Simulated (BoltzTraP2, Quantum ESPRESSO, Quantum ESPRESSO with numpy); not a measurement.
Computed results, one entry a study.

```
Carriers in BN
1.0
     0.00000    1.81300    1.81300
     1.81300    0.00000    1.81300
     1.81300    1.81300    0.00000
B N
1 1
Direct
  0.00000 0.00000 0.00000
  0.25000 0.25000 0.25000
# method: DFT LDA, scalar-relativistic, plane waves, PseudoDojo norm-conserving pseudopotentials
# program: Quantum ESPRESSO 7.5 and Quantum ESPRESSO with numpy post-processing
# settings of one run: cutoff 84 Ry, 12×12×12 k-mesh, fixed occupations, 12 bands
# cost: 4 runs, 11 s in all on 8 MPI ranks of Arm Neoverse V2, shared host (the runs of this entry)
# notes: Semilocal functionals usually give gaps that are too small, and light masses that are too light along with them. Without spin–orbit coupling the valence top is threefold; the coupling would split off one band and change the heavy-hole masses.
# gap: 4.407 eV, indirect
# valence-band maximum: Γ
# conduction-band minimum: X
# electron masses (mₑ): 0.301, 0.301, 0.911
# electron valleys: 3
# hole masses along [100], from the top branch down (mₑ): 0.527, 0.527, 0.521
# hole masses along [111], from the top branch down (mₑ): 1.25, 1.25, 0.243
# Seebeck coefficient at 300 K, n-type 1e19 cm⁻³ (x, y, z): -289, -289, -289 µV/K
# Seebeck coefficient at 300 K, p-type 1e19 cm⁻³ (x, y, z): 408, 408, 408 µV/K
```

[Launcher and loader lines and one remark on files are left out of these logs.]

[Logs are printed without paths, hosts, clocks, repeated set-up lines and the standing remarks that a program may print on its own settings, such as how far it seeks lower states.]

[Hosts, paths, dates, database ids (printed as entryN), source tags and the programs' standing remarks are cut or masked in the printed files.]
